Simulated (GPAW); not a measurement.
**KCl (Sylvite): accuracy against cost in an optics calculation**

Aim: the cheapest settings that give the static response of KCl (Sylvite) within 1 % of the best run.

Main program and level: GPAW 26.7.0; DFT, PBE, plane-wave PAW (GPAW data sets), scalar-relativistic, RPA, optical limit.

## 1. Starting point

It takes space group Fm-3m (No. 225, cubic). Conventional cell: a = 6.293 Å, b = 6.293 Å, c = 6.293 Å, α = 90.00°, β = 90.00°, γ = 90.00°. Nearest to K lie 6 Cl at 3.15 Å. Cl has 6 K at 3.15 Å nearest. Farther neighbours and most contacts between anions are not listed.

## 2. Ground state

The self-consistent density comes first; it also tells whether there is a gap, which decides the occupations and the need for a Drude term.

gs.py

```python
from ase import Atoms
from ase.dft.bandgap import bandgap
from gpaw import GPAW, PW, FermiDirac

atoms = Atoms(['K', 'Cl'],
              cell=[[0.000000000000, 3.146470000000, 3.146470000000],
                    [3.146470000000, 0.000000000000, 3.146470000000],
                    [3.146470000000, 3.146470000000, 0.000000000000]],
              scaled_positions=[[0.000000000000, 0.000000000000, 0.000000000000],
                                [0.500000000000, 0.500000000000, 0.500000000000]],
              pbc=[True, True, True])
atoms.calc = GPAW(mode=PW(500), xc='PBE', kpts={'size': (6, 6, 6), 'gamma': True},
                  occupations=FermiDirac(0.05), maxiter=150, txt='gs.txt')
print('energy (eV)', atoms.get_potential_energy())
print('Fermi level (eV)', atoms.calc.get_fermi_level())
print('valence electrons', atoms.calc.get_number_of_electrons())
print('gap (eV)', bandgap(atoms.calc, output=None)[0])
print('direct gap (eV)', bandgap(atoms.calc, direct=True, output=None)[0])
atoms.calc.write('gs.gpw')
```

Started as:

```console
> OMP_NUM_THREADS=1 python gs.py
```

Numbers of over 12 decimals in the logs are rounded to 6 here.

The log of the run:

```text
__  _  _
 | _ |_)|_||  |
 |__||  | ||/\| - 26.7.0

Versions:
  Python: 3.12.14
  ASE:    3.29.0
  Numpy:  2.5.5
  Scipy:  1.18.1
  Libxc:  7.0.0

Input parameters:
  mode=PW(ecut=500.0),
  kpts=MonkhorstPack(size=(6, 6, 6), gamma=True),
  maxiter=150,
  occupations=Occupations(name='fermi-dirac', width=0.05, fixmagmom=False),
  xc=XC(name='PBE')

Diagonalizing LCAO Hamiltonian
Converting LCAO to pw mode

[...]
|          1 |       -12.443 |     2.000 |
|          2 |       -10.991 |     2.000 |
[...]
|          7 |        -0.329 |     2.000 |
|          8 |         4.864 |     0.000 |

Gap: 5.193 eV
Transition (v -> c):
  (s=0, k=0, n=7, [0.00, 0.00, 0.00]) -> (s=0, k=0, n=8, [0.00, 0.00, 0.00])
No difference between direct/indirect transitions

--- standard output ---
energy (eV) -6.956169
Fermi level (eV) 1.678373
valence electrons 16.0
gap (eV) 5.193027
direct gap (eV) 5.193027
[key lines of the parts left out:]
Converged in 9 steps
Free energy:      -6.956169
dipole moment: (-22.928951, -22.928951, -22.928951)  # |e|*Ang
```

It took 4.6 s on 1 thread of Arm Neoverse V2, shared host; peak memory 0.14 GiB.

There is a gap, 5.19 eV on this mesh (points off the mesh can give less), so no carriers' term is needed.

## 3. Bands for the response

At the fixed density, many empty bands are solved on the mesh of the response, since the spectrum sums over them.

nscf.py

```python
from ase.dft.bandgap import bandgap
from gpaw import GPAW, FermiDirac

calc = GPAW('gs.gpw').fixed_density(kpts={'size': (10, 10, 10), 'gamma': True}, nbands=63, convergence={'bands': 57},
                                    occupations=FermiDirac(0.001), txt='nscf.txt')
print('gap (eV)', bandgap(calc, output=None)[0])
print('direct gap (eV)', bandgap(calc, direct=True, output=None)[0])
print('top band over the Fermi level (eV)', min(calc.get_eigenvalues(kpt=k)[56] for k in range(len(calc.get_ibz_k_points()))) - calc.get_fermi_level())
calc.write('full.gpw', mode='all')
```

Started as:

```console
> OMP_NUM_THREADS=1 python nscf.py
```

The log of the run:

```text
Diagonalizing LCAO Hamiltonian
Converting LCAO to pw mode
convergence criteria:
- Maximum integral of absolute [eigenst]ate change: 4e-08 eV^2 / valence electron
maximum number of iterations: 150

SCF iterations
|iter     |      energy | eigst |  dens |
|iter:   1||             | +4.03 |       |
|iter:   2||             | +2.79 |       |
|iter:   3||             | +1.57 |       |
[...]
|iter:  11||             | -6.57 |       |
|iter:  12||             | -7.10 |       |
|iter:  13||             | -7.45c|       |
SCF steps: 13
  __  _  _
 | _ |_)|_||  |
 |__||  | ||/\| - 26.7.0

Versions:
  Python: 3.12.14
  ASE:    3.29.0
  Numpy:  2.5.5
  Scipy:  1.18.1
  Libxc:  7.0.0

Input parameters:
  mode=PW(ecut=500.0),
  convergence={'bands': 57},
  gpts=array([24, 24, 24]),
  kpts=MonkhorstPack(size=(10, 10, 10), gamma=True),
  maxiter=150,
  nbands=63,
  occupations=Occupations(name='fermi-dirac', width=0.001, fixmagmom=False),
  parallel={},
  xc=XC(name='PBE')

--- standard output ---
gap (eV) 5.193027
direct gap (eV) 5.193027
top band over the Fermi level (eV) 39.813291
```

Run time: 95 s. Hardware: 1 thread; peak memory 0.23 GiB.

## 4. Dielectric function, RPA

Local fields let the induced charge screen the field inside the cell, which as a rule lowers ε, most along directions where the density is uneven.

df.py

```python
from gpaw.response.df import DielectricFunction

df = DielectricFunction('full.gpw', frequencies={'type': 'nonlinear', 'domega0': 0.03, 'omega2': 8},
                        ecut=60,
                        eta=0.15,
                        nbands=57,
                        txt='df.txt')
for direction in ['x']:
    df.get_dielectric_function(xc='RPA', direction=direction, filename=f'df_{direction}.csv')
```

Started as:

```console
> OMP_NUM_THREADS=1 python df.py
```

The log of the run:

```text
Using integrator: PointIntegrator
NonLinearFrequencyDescriptor(from 0.000 to 75.033 eV, 513 points)
Nonperiodic BCs:  [False False False]
Using integrator: PointIntegrator
NonLinearFrequencyDescriptor(from 0.000 to 75.033 eV, 513 points)
Nonperiodic BCs:  [False False False]

Calculating chi0 body with:
    Ground state adapter containing:
    Number of spins: 1
    Number of kpoints: 1000
    Number of irreducible kpoints: 47
    Number of completely occupied states: 8
    Number of partially occupied states: 8

    Linear response parametrization:
    q_c: [0.0, 0.0, 0.0]
[...]
Calculating chi0 optical extensions with:
    Ground state adapter containing:
    Number of spins: 1
    Number of kpoints: 1000
    Number of irreducible kpoints: 47
    Number of completely occupied states: 8
    Number of partially occupied states: 8

    Linear response parametrization:
    Number of frequency points: 513
    Planewave cutoff: 60.0
    Number of bands: 57
    Number of planewaves: 59
    Broadening (eta): 0.15
Integrating chi0 head and wings.

Symmetries of q_c:
    Direct symmetries (Uq -> q): 48
    Indirect symmetries (TUq -> q): 0
In total 48 allowed symmetries.

47 groups of equivalent kpoints. 95.3% reduction.

Integral kind: spectral function wings
```

Wall time 12 s (1 thread); peak memory 0.29 GiB.

Values under the direct gap are tails of Lorentzian lines. The Im ε, E ∥ x by photon energy; read off at these points:

photon energy (eV), Im ε, E ∥ x and a bar:
```
     0.00       0.00 
     0.50       0.00 
     1.00       0.00 
     1.50       0.01 
     2.00       0.01 
     2.50       0.01 
     3.00       0.01 
     3.50       0.02 
     4.00       0.03 
     4.50       0.04 
     5.00       0.09 #
     5.50       0.42 #####
     6.00       0.63 #######
     6.50       0.70 ########
     7.00       1.16 #############
     7.50       1.89 ######################
     8.00       2.64 ##############################
     8.50       1.87 #####################
     9.00       1.32 ###############
     9.50       0.92 ##########
    10.00       1.34 ###############
    10.50       2.19 #########################
    11.00       2.31 ##########################
    11.10       2.34 ###########################
    11.50       1.91 ######################
    12.00       1.06 ############
    12.50       0.79 #########
    13.00       0.71 ########
    13.50       0.78 #########
    14.00       0.59 #######
    14.50       0.32 ####
```

The most distinct maxima of the Im ε, E ∥ x lie at 8.03 and 11.10 eV, the highest at 8.03 eV. 

## 5. K-mesh of the sum at mesh points

A plain sum over mesh points converges slowly, because sharp features of the joint density of states are sampled at few places.

df.py, as its differences from that of step 4:

```diff
@@ -5,3 +5,3 @@
                         eta=0.15,
-                        nbands=57,
+                        nbands=39,
                         txt='df.txt')
```

Each run of this series follows a band step on its own mesh, and only the first axis is run.

| k-mesh of the sum at mesh points | electronic dielectric constant ε∞, mean over x, y and z (by symmetry where fewer were run) | against the last (%) | curve against the last (%) | time | memory (GiB) |
| --- | --- | --- | --- | --- | --- |
| 4×4×4 | 2.172 | +0.03 | 22.4 | 23 s | 0.27 |
| 5×5×5 | 2.168 | -0.15 | 16.1 | 27 s | 0.27 |
| 7×7×7 | 2.168 | -0.16 | 9.3 | 48 s | 0.27 |
| 10×10×10 | 2.171 | +0.00 | 0.0 | 1.8 min | 0.29 |

The curve's departure is the area between Im ε of a run and of the last, over the area under the last, as far as both reach. Times are for 1 thread of Arm Neoverse V2, shared host, the bands' step included.

The Im ε has structure finer than the step of the table below, so its rows give means over 0.5 eV, whole bins alone (the curve runs from 0 to 15.0 eV). Peaks (eV: height): 4×4×4 5.22: 0.528, 6.76: 2.38, 7.97: 2.51, 8.64: 2.80, 11.25: 2.64, 13.69: 0.965; 7×7×7 5.82: 0.754, 8.15: 2.75, 11.10: 2.59; 10×10×10 8.03: 2.66, 11.10: 2.34.

The runs together. Im ε against photon energy; means over each step:

| photon energy (eV) | 4×4×4 | 7×7×7 | 10×10×10 |
| --- | --- | --- | --- |
| 0.5 | 0.00182 | 0.00179 | 0.00179 |
| 1.0 | 0.00373 | 0.00366 | 0.00366 |
| 1.5 | 0.00585 | 0.00572 | 0.00573 |
| 2.0 | 0.00830 | 0.00810 | 0.00811 |
| 2.5 | 0.0113 | 0.0110 | 0.0110 |
| 3.0 | 0.0153 | 0.0148 | 0.0148 |
| 3.5 | 0.0212 | 0.0200 | 0.0200 |
| 4.0 | 0.0312 | 0.0282 | 0.0281 |
| 4.5 | 0.0573 | 0.0444 | 0.0439 |
| 5.0 | 0.283 | 0.115 | 0.104 |
| 5.5 | 0.228 | 0.329 | 0.348 |
| 6.0 | 0.213 | 0.549 | 0.581 |
| 6.5 | 1.28 | 0.778 | 0.739 |
| 7.0 | 1.32 | 1.17 | 1.13 |
| 7.5 | 1.34 | 1.70 | 1.73 |
| 8.0 | 2.03 | 2.44 | 2.36 |
| 8.5 | 2.14 | 1.73 | 1.91 |
| 9.0 | 1.53 | 1.45 | 1.29 |
| 9.5 | 0.855 | 0.876 | 0.959 |
| 10.0 | 1.34 | 1.43 | 1.40 |
| 10.5 | 2.05 | 2.14 | 2.15 |
| 11.0 | 2.40 | 2.29 | 2.27 |
| 11.5 | 2.02 | 1.81 | 1.89 |
| 12.0 | 0.951 | 1.17 | 1.10 |
| 12.5 | 0.802 | 0.759 | 0.808 |
| 13.0 | 0.742 | 0.757 | 0.728 |
| 13.5 | 0.741 | 0.734 | 0.774 |
| 14.0 | 0.593 | 0.650 | 0.602 |
| 14.5 | 0.410 | 0.312 | 0.337 |

Even the cheapest run, 4×4×4, lies within 1 % of the last. The curve still moves by 9 % between the last two runs.

## 6. Number of bands

Each empty band adds transitions at higher energy and a little to the static response.

df.py, as its differences from that of step 5:

```diff
@@ -5,3 +5,3 @@
                         eta=0.15,
-                        nbands=39,
+                        nbands=12,
                         txt='df.txt')
```

The other runs of the series differ from it in this setting alone.

| number of bands | electronic dielectric constant ε∞, mean over x, y and z (by symmetry where fewer were run) | against the last (%) | time | memory (GiB) |
| --- | --- | --- | --- | --- |
| 12 bands | 1.885 | -13.17 | 99 s | 0.26 |
| 15 bands | 2.081 | -4.15 | 100 s | 0.27 |
| 23 bands | 2.157 | -0.64 | 1.7 min | 0.27 |
| 37 bands | 2.167 | -0.20 | 1.7 min | 0.28 |
| 57 bands | 2.171 | +0.00 | 1.8 min | 0.29 |

Times are for 1 thread of Arm Neoverse V2, shared host, the bands' step included.

The runs together. Im ε against photon energy; read off at these points:

| photon energy (eV) | 12 bands | 23 bands | 57 bands |
| --- | --- | --- | --- |
| 0.0 | 0 | 0 | 0 |
| 0.1 | 3.4e-4 | 3.5e-4 | 3.5e-4 |
| 0.2 | 6.9e-4 | 7.0e-4 | 7.1e-4 |
| 0.3 | 0.00103 | 0.00106 | 0.00107 |
| 0.4 | 0.00138 | 0.00141 | 0.00142 |
| 0.5 | 0.00173 | 0.00177 | 0.00178 |
| 0.6 | 0.00208 | 0.00213 | 0.00215 |
| 0.7 | 0.00244 | 0.00250 | 0.00252 |
| 0.8 | 0.00280 | 0.00287 | 0.00289 |
| 0.9 | 0.00317 | 0.00325 | 0.00327 |
| 1.0 | 0.00354 | 0.00363 | 0.00366 |
| 1.1 | 0.00392 | 0.00402 | 0.00405 |
| 1.2 | 0.00431 | 0.00442 | 0.00445 |
| 1.3 | 0.00471 | 0.00483 | 0.00486 |
| 1.4 | 0.00512 | 0.00524 | 0.00528 |
| 1.5 | 0.00554 | 0.00567 | 0.00571 |
| 1.6 | 0.00598 | 0.00612 | 0.00616 |
| 1.7 | 0.00642 | 0.00657 | 0.00661 |
| 1.8 | 0.00689 | 0.00704 | 0.00709 |
| 1.9 | 0.00737 | 0.00753 | 0.00758 |
| 2.0 | 0.00787 | 0.00803 | 0.00809 |
| 2.1 | 0.00839 | 0.00856 | 0.00861 |
| 2.2 | 0.00893 | 0.00911 | 0.00916 |
| 2.3 | 0.00949 | 0.00968 | 0.00974 |
| 2.4 | 0.0101 | 0.0103 | 0.0103 |
| 2.5 | 0.0107 | 0.0109 | 0.0110 |
| 2.6 | 0.0114 | 0.0116 | 0.0116 |
| 2.7 | 0.0121 | 0.0123 | 0.0123 |
| 2.8 | 0.0128 | 0.0130 | 0.0131 |
| 2.9 | 0.0136 | 0.0138 | 0.0139 |
| 3.0 | 0.0144 | 0.0146 | 0.0147 |
| 3.1 | 0.0153 | 0.0155 | 0.0156 |
| 3.2 | 0.0162 | 0.0165 | 0.0165 |
| 3.3 | 0.0173 | 0.0175 | 0.0176 |
| 3.4 | 0.0184 | 0.0186 | 0.0187 |
| 3.5 | 0.0196 | 0.0198 | 0.0199 |
| 3.6 | 0.0209 | 0.0211 | 0.0212 |
| 3.7 | 0.0223 | 0.0225 | 0.0226 |
| 3.8 | 0.0239 | 0.0241 | 0.0242 |
| 3.9 | 0.0256 | 0.0258 | 0.0259 |
| 4.0 | 0.0276 | 0.0278 | 0.0279 |
| 4.1 | 0.0297 | 0.0300 | 0.0301 |
| 4.2 | 0.0322 | 0.0325 | 0.0325 |
| 4.3 | 0.0351 | 0.0354 | 0.0354 |
| 4.4 | 0.0385 | 0.0387 | 0.0388 |

From 23 bands on, the result stays within 1 % of the last run, at 94 % of its time.

## 7. Local-field cutoff

This series holds local fields. The dielectric matrix grows with this cutoff, and its cost grows faster.

df.py

```python
from gpaw.response.df import DielectricFunction

df = DielectricFunction('full.gpw', frequencies={'type': 'nonlinear', 'domega0': 0.03, 'omega2': 8},
                        ecut=10,
                        eta=0.15,
                        nbands=57,
                        txt='df.txt')
for direction in ['x']:
    df.get_dielectric_function(xc='RPA', direction=direction, filename=f'df_{direction}.csv')
```

The other runs of the series differ from it in this setting alone.

| local-field cutoff | electronic dielectric constant ε∞, mean over x, y and z (by symmetry where fewer were run) | against the last (%) | main peak (eV) | curve against the last (%) | time | memory (GiB) |
| --- | --- | --- | --- | --- | --- | --- |
| 10 eV | 2.574 | +18.89 | 10.21 | 45.9 | 1.8 min | 0.21 |
| 20 eV | 2.231 | +3.02 | 11.06 | 9.4 | 1.8 min | 0.21 |
| 40 eV | 2.192 | +1.22 | 8.00 | 6.4 | 1.8 min | 0.22 |
| 60 eV | 2.171 | +0.28 | 8.02 | 2.0 | 1.8 min | 0.29 |
| 100 eV | 2.167 | +0.06 | 8.03 | 0.4 | 1.9 min | 0.64 |
| 150 eV | 2.165 | +0.00 | 8.03 | 0.0 | 2.1 min | 1.8 |

Times are for 1 thread of Arm Neoverse V2, shared host, the bands' step included.

The runs together. The Im ε by photon energy; read off at these points:

| photon energy (eV) | 10 eV | 60 eV | 150 eV |
| --- | --- | --- | --- |
| 0.00 | 0 | 0 | 0 |
| 0.50 | 0.00252 | 0.00178 | 0.00176 |
| 1.00 | 0.00516 | 0.00366 | 0.00361 |
| 1.50 | 0.00806 | 0.00571 | 0.00564 |
| 2.00 | 0.0114 | 0.00809 | 0.00799 |
| 2.50 | 0.0154 | 0.0110 | 0.0108 |
| 3.00 | 0.0205 | 0.0147 | 0.0145 |
| 3.50 | 0.0276 | 0.0199 | 0.0196 |
| 4.00 | 0.0382 | 0.0279 | 0.0274 |
| 4.50 | 0.0573 | 0.0429 | 0.0419 |
| 5.00 | 0.116 | 0.0928 | 0.0902 |
| 5.50 | 0.475 | 0.415 | 0.400 |
| 6.00 | 0.742 | 0.627 | 0.602 |
| 6.50 | 0.897 | 0.696 | 0.668 |
| 7.00 | 1.73 | 1.16 | 1.13 |
| 7.50 | 3.00 | 1.89 | 1.85 |
| 8.00 | 3.80 | 2.64 | 2.62 |
| 8.50 | 2.53 | 1.87 | 1.91 |
| 9.00 | 1.89 | 1.32 | 1.35 |
| 9.50 | 1.83 | 0.916 | 0.917 |
| 10.00 | 3.33 | 1.34 | 1.32 |
| 10.24 | 4.00 | 1.90 | 1.86 |
| 10.50 | 3.57 | 2.19 | 2.15 |
| 11.00 | 2.78 | 2.31 | 2.31 |
| 11.10 | 2.45 | 2.34 | 2.35 |
| 11.50 | 1.64 | 1.91 | 1.95 |
| 12.00 | 0.907 | 1.06 | 1.10 |
| 12.50 | 0.902 | 0.791 | 0.818 |
| 13.00 | 0.909 | 0.708 | 0.728 |
| 13.50 | 1.09 | 0.785 | 0.797 |
| 14.00 | 0.773 | 0.591 | 0.596 |
| 14.50 | 0.527 | 0.325 | 0.330 |

From 60 eV on, the result stays within 1 % of the last run, at 86 % of its time. The whole curve is within 5 % from 60 eV on. The first run holds no local fields at all, since the cutoff lies under the shortest reciprocal vector.

## 8. Summary of results

```yaml
k_mesh_of_the_sum_at_mesh_points: 4×4×4 (2.172, 23 s)
number_of_bands: 23 bands (2.157, 1.7 min)
local_field_cutoff: 60 eV (2.171, 1.8 min)
```

**Reading.** Settings that hold the static response within 1 %: local-field cutoff: 60 eV; number of bands: 23 bands; k-mesh of the sum at mesh points: 4×4×4. The static response is most sensitive to the local-field cutoff, where the cheapest run is off by 18.9 %. For the whole curve within 5 %: local-field cutoff: 60 eV. Converging each setting alone doesn't prove that they hold together. Convergence concerns the numerics only. Excitons and phonon-assisted transitions are missing; PBE gaps are as a rule too small, which pulls the onset down and ε∞ up. The sum runs over mesh points, so small or evenly spaced maxima can still be ripples of the mesh.

[Machine, clock and banner lines and Python warnings are left out of the logs.]

[Logs are printed without paths, hosts, clocks, repeated set-up lines and the standing remarks that a program may print on its own settings, such as how far it seeks lower states.]

[Hosts, paths, dates, database ids (printed as entryN), source tags and the programs' standing remarks are cut or masked in the printed files.]
